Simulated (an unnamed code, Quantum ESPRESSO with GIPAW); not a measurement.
# From a shielding tensor to span, skew and asymmetry: 13C in CaC2

A GIPAW calculation (PBE, plane-wave PAW, Quantum ESPRESSO with GIPAW in a patched development version; no macroscopic shape term) gives this shielding tensor, in ppm and Cartesian axes, for one C site of CaC2 (atom 2; 1 C neighbour; site symmetry m2m):

```
   -178.66        0.00        0.00
      0.00      182.17        0.00
      0.00        0.00     -145.08
```

The cell is the Immm form of a database entry, atoms relaxed, static and at 0 K.

To turn shieldings into shifts, lines fitted to measured solids are used. 13C: δ = (172.7 − σ) / 1.041, zero at TMS, fitted to 5 measured values, from C, C3H4O4 and SiC, with a scatter of 1.3 ppm r.m.s., with σ taken with the shape term of a sphere (5.7 ppm here). Kinds of site that fitted badly were split off after the misses were seen, so the scatter is that of the points kept.

**Task.** Find the isotropic shielding, the principal values, span and skew, and the reduced anisotropy and asymmetry, and turn them into shifts.

1. The isotropic value is a third of the trace: (-178.66 + 182.17 − 145.08) / 3 = -47.2 ppm.

2. Line positions depend to first order on the symmetric part alone, (σ + σᵀ)/2, which here differs from the tensor by rounding at most. Less the isotropic value it is

```
   -131.47        0.00        0.00
      0.00      229.36        0.00
      0.00        0.00      -97.89
```

3. For this traceless matrix D, let p = tr(D²)/6 = 13245 and q = det(D)/2 = 1475886. With φ = arccos(q / p^(3/2)) / 3 = 4.83°, the eigenvalues are 2√p cos(φ + 120°·m): 229.4, -97.9 and -131.5. So σ11 = -178.7, σ22 = -145.1 and σ33 = 182.2 ppm.

4. Span Ω = σ33 − σ11 = 360.8 ppm. Skew κ = 3(σ_iso − σ22)/Ω = 0.81.

5. In the Haeberlen order, zz is the value farthest from σ_iso (182.2), yy the nearest (-145.1). The reduced anisotropy is σ_zz − σ_iso = 229.4 ppm and η = (σ_yy − σ_xx)/(σ_zz − σ_iso) = 0.15.

6. On the shift scale δ = (172.7 − σ − 5.7) / 1.041: δ_iso = 205.8 ppm, δ11 = 332.1, δ22 = 299.8, δ33 = -14.6 ppm. From the shielding alone, a static powder pattern of a rigid site has its edges at δ11 and δ33 and its peak at δ22. The line's scatter, 1.3 ppm, is the least error to expect on δ_iso. The slope was fitted to isotropic values, so its use on principal values is an assumption. The sphere's term is a rough estimate taken as isotropic; its anisotropy can move the principal values by a few ppm, most in hexagonal and trigonal cells, where this build's susceptibility is unreliable.

Measured cost of this study's runs, whether or not they are used above (PBE, CaC2, 3 atoms, k-mesh 8×8×8, cutoff 55 Ry), all on 2 MPI ranks of Arm Neoverse V2, shared host:

| program | run | wall time |
| --- | --- | --- |
| Quantum ESPRESSO's pw.x | SCF | 44 s |
| Quantum ESPRESSO's gipaw.x | NMR shieldings | 10 min |

Each time is that of one step. Some steps read the files of earlier runs, which need not all be listed here.

[Banner, clock, file and message-heading lines were taken out of the pw.x and gipaw.x logs.]

[Logs are printed without paths, hosts, clocks, repeated set-up lines and the standing remarks that a program may print on its own settings, such as how far it seeks lower states.]

[Hosts, paths, dates, database ids (printed as entryN), source tags and the programs' standing remarks are cut or masked in the printed files.]

[This study's Quantum ESPRESSO runs used a patched development version (8.0dev).]
